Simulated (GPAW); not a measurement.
**AgBr: optical spectrum from first principles**

Wanted: where AgBr starts to absorb, how strongly, and its refractive index. The cell comes from an older database entry, whose edges can differ from later determinations, mostly by under a per cent.

Main program and level: GPAW 26.7.0; DFT, PBE, plane-wave PAW (GPAW data sets), scalar-relativistic, RPA, optical limit.

The database entry behind the starting cell differs from later determinations by our own check (about 0.6 % short of the room-temperature cell), so it need not match the best structure at ambient conditions.

### 1. Starting point

It takes space group Fm-3m (No. 225, cubic). Conventional cell: a = 5.740 Å, b = 5.740 Å, c = 5.740 Å, α = 90.00°, β = 90.00°, γ = 90.00°. Nearest to Ag lie 6 Br at 2.87 Å. Nearest to Br lie 6 Ag at 2.87 Å. Farther neighbours and most contacts between anions are not listed.

### 2. Ground state

The self-consistent density comes first; it also tells whether there is a gap, which decides the occupations and the need for a Drude term.

This step: DFT, PBE, plane-wave PAW (GPAW data sets), scalar-relativistic, ground state (GPAW 26.7.0).

File gs.py:

```python
from ase import Atoms
from ase.dft.bandgap import bandgap
from gpaw import GPAW, PW, FermiDirac

atoms = Atoms(['Ag', 'Br'],
              cell=[[0.00000000, 2.87015000, 2.87015000],
                    [2.87015000, 0.00000000, 2.87015000],
                    [2.87015000, 2.87015000, 0.00000000]],
              scaled_positions=[[0.00000000, 0.00000000, 0.00000000],
                                [0.50000000, 0.50000000, 0.50000000]],
              pbc=[True, True, True])
atoms.calc = GPAW(mode=PW(450), xc='PBE', kpts={'size': (7, 7, 7), 'gamma': True},
                  occupations=FermiDirac(0.05), maxiter=150, txt='gs.txt')
print('energy (eV)', atoms.get_potential_energy())
print('Fermi level (eV)', atoms.calc.get_fermi_level())
print('valence electrons', atoms.calc.get_number_of_electrons())
print('gap (eV)', bandgap(atoms.calc, output=None)[0])
print('direct gap (eV)', bandgap(atoms.calc, direct=True, output=None)[0])
atoms.calc.write('gs.gpw')
```

Started as:

```bash
> OMP_NUM_THREADS=1 python gs.py
```

Numbers of over 12 decimals in the logs are rounded to 6 here.

Log:

```text
__  _  _
 | _ |_)|_||  |
 |__||  | ||/\| - 26.7.0

Versions:
  Python: 3.12.14
  ASE:    3.29.0
  Numpy:  2.5.5
  Scipy:  1.18.1
  Libxc:  7.0.0

Input parameters:
  mode=PW(ecut=450.000000),
  kpts=MonkhorstPack(size=(7, 7, 7), gamma=True),
  maxiter=150,
  occupations=Occupations(name='fermi-dirac', width=0.05, fixmagmom=False),
  xc=XC(name='PBE')

Diagonalizing LCAO Hamiltonian
Converting LCAO to pw mode

                Br

       Ag

Atoms  # Å, Bohr magnetons
|   | symbol |        x |        y |        z |    initial magnetic moments |
| 0 |     Ag | 0.000000 | 0.000000 | 0.000000 | ( 0.0000,  0.0000,  0.0000) |
| 1 |     Br | 2.870150 | 2.870150 | 2.870150 | ( 0.0000,  0.0000,  0.0000) |

Unit cell  # Å
| periodic |        x |        y |        z |  lengths |    angles |
|      yes | 0.000000 | 2.870150 | 2.870150 | 4.059005 | 60.000000 |
|      yes | 2.870150 | 0.000000 | 2.870150 | 4.059005 | 60.000000 |
|      yes | 2.870150 | 2.870150 | 0.000000 | 4.059005 | 60.000000 |

Number of symmetries: 48
Symmetry operations  # r_c * U_cc + t_c -> r_c
|    | kind |            matrix            |
|  0 |  σ   |  1, 0, 0,  1, 0,-1,  1,-1, 0 |
|  1 |  C2  |  1, 0, 0,  1,-1, 0,  1, 0,-1 |
|  2 |  E   |  1, 0, 0,  0, 1, 0,  0, 0, 1 |
|  3 |  σ   |  1, 0, 0,  0, 0, 1,  0, 1, 0 |
|  4 |  C4  |  1, 0,-1,  1, 0, 0,  1,-1, 0 |
|  5 |  S6  |  1, 0,-1,  1,-1, 0,  1, 0, 0 |
|  6 |  σ   |  1, 0,-1,  0, 1,-1,  0, 0,-1 |
|  7 |  C3  |  1, 0,-1,  0, 0,-1,  0, 1,-1 |
|  8 |  S6  |  1,-1, 0,  1, 0, 0,  1, 0,-1 |
|  9 |  C4  |  1,-1, 0,  1, 0,-1,  1, 0, 0 |
| 10 |  C3  |  1,-1, 0,  0,-1, 1,  0,-1, 0 |
| 11 |  σ   |  1,-1, 0,  0,-1, 0,  0,-1, 1 |
| 12 |  σ   |  0, 1, 0,  1, 0, 0,  0, 0, 1 |
| 13 |  C4  |  0, 1, 0,  0, 1,-1, -1, 1, 0 |
| 14 |  C3  |  0, 1, 0,  0, 0, 1,  1, 0, 0 |
| 15 |  S6  |  0, 1, 0, -1, 1, 0,  0, 1,-1 |
| 16 |  C2  |  0, 1,-1,  1, 0,-1,  0, 0,-1 |
| 17 |  σ   |  0, 1,-1,  0, 1, 0, -1, 1, 0 |
| 18 |  S4  |  0, 1,-1,  0, 0,-1,  1, 0,-1 |
| 19 |  C4  |  0, 1,-1, -1, 1, 0,  0, 1, 0 |
| 20 |  C3  |  0, 0, 1,  1, 0, 0,  0, 1, 0 |
| 21 |  σ   |  0, 0, 1,  0, 1, 0,  1, 0, 0 |
| 22 |  S6  |  0, 0, 1,  0,-1, 1, -1, 0, 1 |
| 23 |  C4  |  0, 0, 1, -1, 0, 1,  0,-1, 1 |
| 24 |  S4  |  0, 0,-1,  1, 0,-1,  0, 1,-1 |
| 25 |  C3  |  0, 0,-1,  0, 1,-1,  1, 0,-1 |
| 26 |  C2  |  0, 0,-1,  0,-1, 0, -1, 0, 0 |
| 27 |  S6  |  0, 0,-1, -1, 0, 0,  0,-1, 0 |
| 28 |  S4  |  0,-1, 1,  1,-1, 0,  0,-1, 0 |
| 29 |  C4  |  0,-1, 1,  0, 0, 1, -1, 0, 1 |
| 30 |  C2  |  0,-1, 1,  0,-1, 0,  1,-1, 0 |
| 31 |  σ   |  0,-1, 1, -1, 0, 1,  0, 0, 1 |
| 32 |  C3  |  0,-1, 0,  1,-1, 0,  0,-1, 1 |
| 33 |  S6  |  0,-1, 0,  0, 0,-1, -1, 0, 0 |
| 34 |  S4  |  0,-1, 0,  0,-1, 1,  1,-1, 0 |
| 35 |  C2  |  0,-1, 0, -1, 0, 0,  0, 0,-1 |
| 36 |  C2  | -1, 1, 0,  0, 1, 0,  0, 1,-1 |
| 37 |  S6  | -1, 1, 0,  0, 1,-1,  0, 1, 0 |
| 38 |  S4  | -1, 1, 0, -1, 0, 1, -1, 0, 0 |
| 39 |  C3  | -1, 1, 0, -1, 0, 0, -1, 0, 1 |
| 40 |  S6  | -1, 0, 1,  0, 0, 1,  0,-1, 1 |
| 41 |  C2  | -1, 0, 1,  0,-1, 1,  0, 0, 1 |
| 42 |  C3  | -1, 0, 1, -1, 1, 0, -1, 0, 0 |
| 43 |  S4  | -1, 0, 1, -1, 0, 0, -1, 1, 0 |
| 44 |  C2  | -1, 0, 0,  0, 0,-1,  0,-1, 0 |
| 45 |  i   | -1, 0, 0,  0,-1, 0,  0, 0,-1 |
| 46 |  σ   | -1, 0, 0, -1, 1, 0, -1, 0, 1 |
| 47 |  C2  | -1, 0, 0, -1, 0, 1, -1, 1, 0 |

BZ-sampling:
  Number of BZ points: 343
  Number of IBZ points: 20

  Monkhorst-Pack size: [7, 7, 7]
  Monkhorst-Pack shift: [0, 0, 0]

K-points  # in reciprocal-cell coordinates
|     |                                coordinates |     weight |
|   0 | (  0.00000000,   0.00000000,   0.00000000) | 0.00291545 |
|   1 | (  0.14285714,   0.14285714,   0.00000000) | 0.01749271 |
|   2 | (  0.14285714,   0.14285714,   0.14285714) | 0.02332362 |
|   3 | (  0.28571429,   0.14285714,   0.14285714) | 0.03498542 |
|   4 | (  0.28571429,   0.28571429,   0.00000000) | 0.01749271 |
|   5 | (  0.28571429,   0.28571429,   0.14285714) | 0.06997085 |
|   6 | (  0.28571429,   0.28571429,   0.28571429) | 0.02332362 |
|   7 | (  0.42857143,  -0.28571429,  -0.28571429) | 0.03498542 |
|   8 | (  0.42857143,   0.28571429,  -0.42857143) | 0.13994169 |
|   9 | (  0.42857143,   0.28571429,  -0.28571429) | 0.06997085 |
| ... |                                            |            |
|  19 | (  0.42857143,   0.42857143,   0.42857143) | 0.02332362 |

Plane wave coefficients: 1032
Cutoff: 450.000000 eV

Spin-components: 1 (collinear spins)
Bands:           16
Projectors:      11
Spin-degeneracy: 2
Datatype:        complex128

Parallelization:
  kpt:    1
  domain: 1
  band:   1

Density:
  Valence electrons: 24.0
  Components: 1
  Grid points: [20 20 20]
  Charge: 0.0  # |e|

Potential:
  Grid points: [20 20 20]

species:
  Ag:
    name:    Silver
    id:
    Z:       47.0
    valence: 17
    core:    30
    charge:  0.0  # [|e|]
    compensation charges:
      type: gauss
      rc: 0.40  # [Å]
      lmax: 2
    cutoffs:
      filter: 2.35  # [Å]
      core: 2.19  # [Å]
    projectors
    | kind |    occ | energy [eV] | rcut [Å] |
    |   5s |  1.000 |      -4.401 |    1.286 |
    |   4p |  6.000 |     -58.577 |    1.328 |
    |   5p |  0.000 |      -0.738 |    1.328 |
    |   4d | 10.000 |      -7.446 |    1.180 |
    |    s |        |      22.811 |    1.286 |
    |    d |        |      19.766 |    1.180 |

    Using partial waves for Ag as LCAO basis

  Br:
    name:    Bromine
    id:
    Z:       35.0
    valence: 7
    core:    28
    charge:  0.0  # [|e|]
    compensation charges:
      type: gauss
      rc: 0.35  # [Å]
      lmax: 2
    cutoffs:
      filter: 1.98  # [Å]
      core: 2.38  # [Å]
    projectors
    | kind |    occ | energy [eV] | rcut [Å] |
    |   4s |  2.000 |     -20.121 |    1.111 |
    |   4p |  5.000 |      -7.861 |    1.111 |
    |    s |        |       7.091 |    1.111 |
    |    p |        |      19.351 |    1.111 |
    |    d |        |       0.000 |    1.111 |

    Using partial waves for Br as LCAO basis

Reference energy: -215500.074083  # eV

eigensolver:
  PPCG
  Converge bands: occupied
  niter=2

density mixing:
  MSR1-Mixer
  Pratt-step length: 0.05
  Maximum mixing coefficient: 0.75
  Old densities: 10
  SVD Regularization: 0.005
  Good broyden scale: 1.0
  Trust region scale: 1.0
  Backstep threshold: 4.0
  History deletion threshold: 6.0
  Fourier metric: weight=20.0, sigma=0.015

occupation numbers:
  Fermi-Dirac:
    width: 0.0500  # eV

poisson solver:
  ecut: 3600.000000  # eV

xc functional:
  name: PBE with 2 nearest neighbor stencil

convergence criteria:
- Maximum [total energy] change in last 3 cyles: 0.0005 eV / valence electron
- Maximum integral of absolute [dens]ity change: 0.0001 electrons / valence electron
- Maximum integral of absolute [eigenst]ate change: 4e-08 eV^2 / valence electron
maximum number of iterations: 150

SCF iterations
|iter     |      energy | eigst |  dens |
|iter:   1||   -5.173022 | -0.78 |       |
|iter:   2||   -5.149930 | -2.88 | -1.61 |
|iter:   3||   -5.072013 | -2.05 | -1.65 |
|iter:   4||   -5.071587 | -3.87 | -2.10 |
|iter:   5||   -5.071593c| -4.17 | -2.52 |
|iter:   6||   -5.071630c| -5.75 | -3.15 |
|iter:   7||   -5.071635c| -6.87 | -3.74 |
|iter:   8||   -5.071635c| -7.60c| -4.91c|

Converged in 8 steps
SCF loop duration: 4.710 s (0.589 s/step)
Energy contributions relative to reference atoms: (reference = -215500.074083)

Energy contributions:
  Kinetic:          12.358266
  Coulomb:         -11.731879
  Zero:              0.021557
  External:          0.000000
  Xc:               -5.719570
  Entropy:          -0.000020
  Spinorbit:         0.000000
  ----------------------------
  Free energy:      -5.071645
  Extrapolated:     -5.071635

dipole moment: (-17.528927, -17.528927, -17.528927)  # |e|*Ang

Fermi level: 4.553
Eigenvalues  # (at kpt = [0.000, 0.000, 0.000])
| band index |      eig [eV] | occ [0-2] |
|          0 |       -49.475 |     2.000 |
|        ... |               |           |
|          4 |         1.374 |     2.000 |
|          5 |         1.374 |     2.000 |
|          6 |         1.374 |     2.000 |
|          7 |         1.375 |     2.000 |
|          8 |         1.375 |     2.000 |
|          9 |         2.213 |     2.000 |
|         10 |         2.213 |     2.000 |
|         11 |         2.213 |     2.000 |
|         12 |         4.828 |     0.008 |
|         13 |        14.096 |     0.000 |
|         14 |        14.096 |     0.000 |
|         15 |        14.096 |     0.000 |

Gap: 0.729 eV
Transition (v -> c):
  (s=0, k=19, n=11, [0.43, 0.43, 0.43]) -> (s=0, k=0, n=12, [0.00, 0.00, 0.00])
Direct/indirect transitions are different
Direct gap: 2.615 eV
Transition at: (s=0, k=0, n=11, [0.00, 0.00, 0.00])

--- standard output ---
energy (eV) -5.071635
Fermi level (eV) 4.553115
valence electrons 24.0
gap (eV) 0.728798
direct gap (eV) 2.614624
```

The job ended after 6.6 s (1 thread of Arm Neoverse V1, shared host; peak memory 0.13 GiB).

Numbers from this step:

```
energy                 : -5.072 eV
Fermi energy           : 4.553 eV
gap on the k-mesh      : 0.7288 eV
direct gap on the mesh : 2.615 eV
electrons              : 24
```

There is a gap, 0.73 eV on this mesh (points off the mesh can give less), so no carriers' term is needed.

### 3. Bands for the response

At the fixed density, many empty bands are solved on the mesh of the response, since the spectrum sums over them.

This step: DFT, PBE, plane-wave PAW (GPAW data sets), scalar-relativistic, bands at fixed density (GPAW 26.7.0).

File nscf.py:

```python
from ase.dft.bandgap import bandgap
from gpaw import GPAW, FermiDirac

calc = GPAW('gs.gpw').fixed_density(kpts={'size': (10, 10, 10), 'gamma': True}, nbands=43, convergence={'bands': 37},
                                    occupations=FermiDirac(0.001), txt='nscf.txt')
print('gap (eV)', bandgap(calc, output=None)[0])
print('direct gap (eV)', bandgap(calc, direct=True, output=None)[0])
print('top band over the Fermi level (eV)', min(calc.get_eigenvalues(kpt=k)[36] for k in range(len(calc.get_ibz_k_points()))) - calc.get_fermi_level())
calc.write('full.gpw', mode='all')
```

Started as:

```bash
> OMP_NUM_THREADS=1 python nscf.py
```

Log:

```text
Diagonalizing LCAO Hamiltonian
Converting LCAO to pw mode
convergence criteria:
- Maximum integral of absolute [eigenst]ate change: 4e-08 eV^2 / valence electron
maximum number of iterations: 150

SCF iterations
|iter     |      energy | eigst |  dens |
|iter:   1||             | +3.35 |       |
|iter:   2||             | +1.88 |       |
|iter:   3||             | +0.84 |       |
|iter:   4||             | -0.30 |       |
|iter:   5||             | -1.34 |       |
|iter:   6||             | -2.23 |       |
|iter:   7||             | -3.07 |       |
|iter:   8||             | -3.84 |       |
|iter:   9||             | -4.55 |       |
|iter:  10||             | -5.21 |       |
|iter:  11||             | -5.79 |       |
|iter:  12||             | -6.40 |       |
|iter:  13||             | -6.93 |       |
|iter:  14||             | -7.48c|       |
SCF steps: 14
  __  _  _
 | _ |_)|_||  |
 |__||  | ||/\| - 26.7.0

Versions:
  Python: 3.12.14
  ASE:    3.29.0
  Numpy:  2.5.5
  Scipy:  1.18.1
  Libxc:  7.0.0

Input parameters:
  mode=PW(ecut=450.000000),
  convergence={'bands': 37},
  gpts=array([20, 20, 20]),
  kpts=MonkhorstPack(size=(10, 10, 10), gamma=True),
  maxiter=150,
  nbands=43,
  occupations=Occupations(name='fermi-dirac', width=0.001, fixmagmom=False),
  parallel={},
  xc=XC(name='PBE')

--- standard output ---
gap (eV) 0.654655
direct gap (eV) 2.614624
top band over the Fermi level (eV) 31.970427
```

Run time: 43 s. Hardware: 1 thread; peak memory 0.18 GiB.

Numbers from this step:

| Property | Result |
| --- | --- |
| gap on the k-mesh | 0.6547 eV |

### 4. Dielectric function, RPA

Transitions between filled and empty bands, summed over the zone, give the optical response, so mesh, band count and broadening shape it.

The induced potential is part of this response.

This step: DFT, PBE, plane-wave PAW (GPAW data sets), scalar-relativistic, RPA, optical limit (GPAW 26.7.0).

File df.py:

```python
from gpaw.response.df import DielectricFunction

df = DielectricFunction('full.gpw', frequencies={'type': 'nonlinear', 'domega0': 0.03, 'omega2': 8},
                        ecut=50,
                        eta=0.2,
                        nbands=37,
                        txt='df.txt')
for direction in ['x']:
    df.get_dielectric_function(xc='RPA', direction=direction, filename=f'df_{direction}.csv')
```

Started as:

```bash
> OMP_NUM_THREADS=1 python df.py
```

Log:

```text
Using integrator: PointIntegrator
NonLinearFrequencyDescriptor(from 0.000 to 92.916 eV, 534 points)
Nonperiodic BCs:  [False False False]
Using integrator: PointIntegrator
NonLinearFrequencyDescriptor(from 0.000 to 92.916 eV, 534 points)
Nonperiodic BCs:  [False False False]

Calculating chi0 body with:
    Ground state adapter containing:
    Number of spins: 1
    Number of kpoints: 1000
    Number of irreducible kpoints: 47
    Number of completely occupied states: 12
    Number of partially occupied states: 12

    Linear response parametrization:
    q_c: [0.0, 0.0, 0.0]
    Number of frequency points: 534
    Planewave cutoff: 50.0
    Number of bands: 37
    Number of planewaves: 27
    Broadening (eta): 0.2

Integrating chi0 body.

Symmetries of q_c:
    Direct symmetries (Uq -> q): 48
    Indirect symmetries (TUq -> q): 0
In total 48 allowed symmetries.

47 groups of equivalent kpoints. 95.3% reduction.

Integral kind: spectral function

Calculating chi0 optical extensions with:
    Ground state adapter containing:
    Number of spins: 1
    Number of kpoints: 1000
    Number of irreducible kpoints: 47
    Number of completely occupied states: 12
    Number of partially occupied states: 12

    Linear response parametrization:
    Number of frequency points: 534
    Planewave cutoff: 50.0
    Number of bands: 37
    Number of planewaves: 27
    Broadening (eta): 0.2
Integrating chi0 head and wings.

Symmetries of q_c:
    Direct symmetries (Uq -> q): 48
    Indirect symmetries (TUq -> q): 0
In total 48 allowed symmetries.

47 groups of equivalent kpoints. 95.3% reduction.

Integral kind: spectral function wings
```

Wall time 7.6 s (1 thread); peak memory 0.24 GiB.

Numbers from this step:

```
electronic dielectric constant ε∞, mean over x, y and z (by symmetry where fewer were run) : 5.762
main peak of Im epsilon, first axis                                                        : 4.408 eV
```

Values under the direct gap are tails of Lorentzian lines. Table of Im ε, E ∥ x by photon energy; read off at these points:

```csv
photon energy (eV),"Im ε, E ∥ x"
0.0,0
1.0,0.0889
2.0,0.306
3.0,2.34
4.0,7.40
4.4,9.68
5.0,6.78
6.0,3.95
7.0,3.07
7.8,3.94
8.0,3.78
9.0,2.80
10.0,2.75
11.0,2.20
12.0,1.93
13.0,1.31
14.0,0.911
15.0,0.859
16.0,0.798
17.0,0.638
18.0,0.710
19.0,0.673
20.0,0.785
21.0,0.689
22.0,0.523
23.0,0.420
24.0,0.434
25.0,0.456
26.0,0.370
27.0,0.400
28.0,0.423
29.0,0.407
```

Table of Re ε, E ∥ x by photon energy:

```csv
photon energy (eV),"Re ε, E ∥ x"
0,5.76
1,5.97
2,6.81
3,8.08
4,8.37
5,0.154
6,1.04
7,1.50
8,0.642
9,0.318
10,0.240
11,-0.0116
12,-0.120
13,-0.345
14,-0.0765
15,0.258
16,0.267
17,0.379
18,0.484
19,0.575
20,0.530
21,0.381
22,0.436
23,0.533
24,0.603
25,0.589
26,0.602
27,0.688
28,0.593
29,0.610
```

The reflectivity at normal incidence, E ∥ x has structure finer than the step of the table below, so its rows give means over 1 eV, whole bins alone (the curve runs from 0 to 29.9 eV). Peaks (eV: height): 4.8: 36.9, 8.0: 23.7, 12.6: 26.0.

The reflectivity at normal incidence, E ∥ x by photon energy; means over each step:

```csv
photon energy (eV),"reflectivity at normal incidence, E ∥ x (%)"
1,17.6
2,20.1
3,24.8
4,31.7
5,33.0
6,24.2
7,18.5
8,22.7
9,20.7
10,21.3
11,22.5
12,22.9
13,24.3
14,17.3
15,11.4
16,10.1
17,7.48
18,5.90
19,4.66
20,6.15
21,7.19
22,5.69
23,3.78
24,3.17
25,3.38
26,2.61
27,2.16
28,2.71
29,2.73
```

Values under the direct gap are tails of Lorentzian lines. Table of loss function −Im 1/ε at q → 0, E ∥ x by energy loss; read off at these points:

```csv
energy loss (eV),"loss function −Im 1/ε at q → 0, E ∥ x"
0.0,0
1.0,0.00249
2.0,0.00659
3.0,0.0331
4.0,0.0593
5.0,0.148
6.0,0.237
7.0,0.263
8.0,0.257
9.0,0.352
10.0,0.360
11.0,0.455
12.0,0.516
13.0,0.714
14.0,1.09
14.2,1.21
15.0,1.07
16.0,1.13
16.9,1.18
17.0,1.16
18.0,0.962
18.3,1.02
19.0,0.859
20.0,0.875
21.0,1.11
21.3,1.22
22.0,1.13
23.0,0.913
24.0,0.787
25.0,0.822
25.3,0.902
26.0,0.742
27.0,0.631
28.0,0.797
29.0,0.757
```

Refractive index n and extinction k against photon energy:

```csv
photon energy (eV),n,k
0,2.40,0
1,2.44,0.0182
2,2.61,0.0586
3,2.87,0.407
4,3.13,1.18
5,1.86,1.82
6,1.60,1.23
7,1.57,0.980
8,1.50,1.26
9,1.25,1.12
10,1.23,1.12
11,1.05,1.05
12,0.952,1.01
13,0.710,0.922
14,0.647,0.703
15,0.760,0.565
16,0.744,0.536
17,0.749,0.426
18,0.820,0.433
19,0.854,0.394
20,0.860,0.457
21,0.764,0.451
22,0.748,0.350
23,0.778,0.270
24,0.820,0.265
25,0.817,0.279
26,0.809,0.229
27,0.861,0.232
28,0.813,0.260
29,0.820,0.248
```

From ε follow the optical constants at some laser and lamp lines:

```csv
wavelength (nm),n,k,R (%),1/α
1550,2.43,0.014,17.3,8.8 µm
800,2.51,0.034,18.5,1.9 µm
633,2.60,0.055,19.8,909 nm
450,2.89,0.295,24.0,121 nm
308,3.11,1.221,32.3,20 nm
248,1.86,1.821,35.3,11 nm
193,1.49,1.290,24.2,12 nm
```

Below the direct gap, k and the depth come from the tails of the Lorentzian lines, not from transitions.

Rows near the edge hang on the gap, which this functional as a rule makes too small, and phonon-assisted absorption is left out.

### 5. What came out

```json
{"electronic dielectric constant ε∞, mean over x, y and z (by symmetry where fewer were run) (RPA)": "5.76", "main peak of Im epsilon, first axis": "4.41 eV"}
```

In words: At this level (PBE, RPA) AgBr has ε∞ = 5.76 and n = 2.43 at 1550 nm, and Im ε peaks at 4.4 eV. On the mesh the gap is 0.65 eV and the least direct gap 2.61 eV, so on this mesh the band edges lie at different points. Local fields change the static value along x from 6.18 to 5.76 (-7 %). Distinct maxima of Im ε, read by a parabola through the highest points, lie at 4.41 eV (9.7) and 7.85 eV (4.0). Excitons and phonon-assisted transitions are missing; PBE gaps are as a rule too small, which pulls the onset down and ε∞ up. The sum runs over mesh points, so small or evenly spaced maxima can still be ripples of the mesh. In this version of GPAW the matrix elements of the optical limit are incomplete, which can lower ε − 1 by up to a tenth where first-row anions or d states rule, and shift it by more in d metals.

[Machine, clock and banner lines and Python warnings are left out of the logs.]

[Logs are printed without paths, hosts, clocks, repeated set-up lines and the standing remarks that a program may print on its own settings, such as how far it seeks lower states.]

[Hosts, paths, dates, database ids (printed as entryN), source tags and the programs' standing remarks are cut or masked in the printed files.]
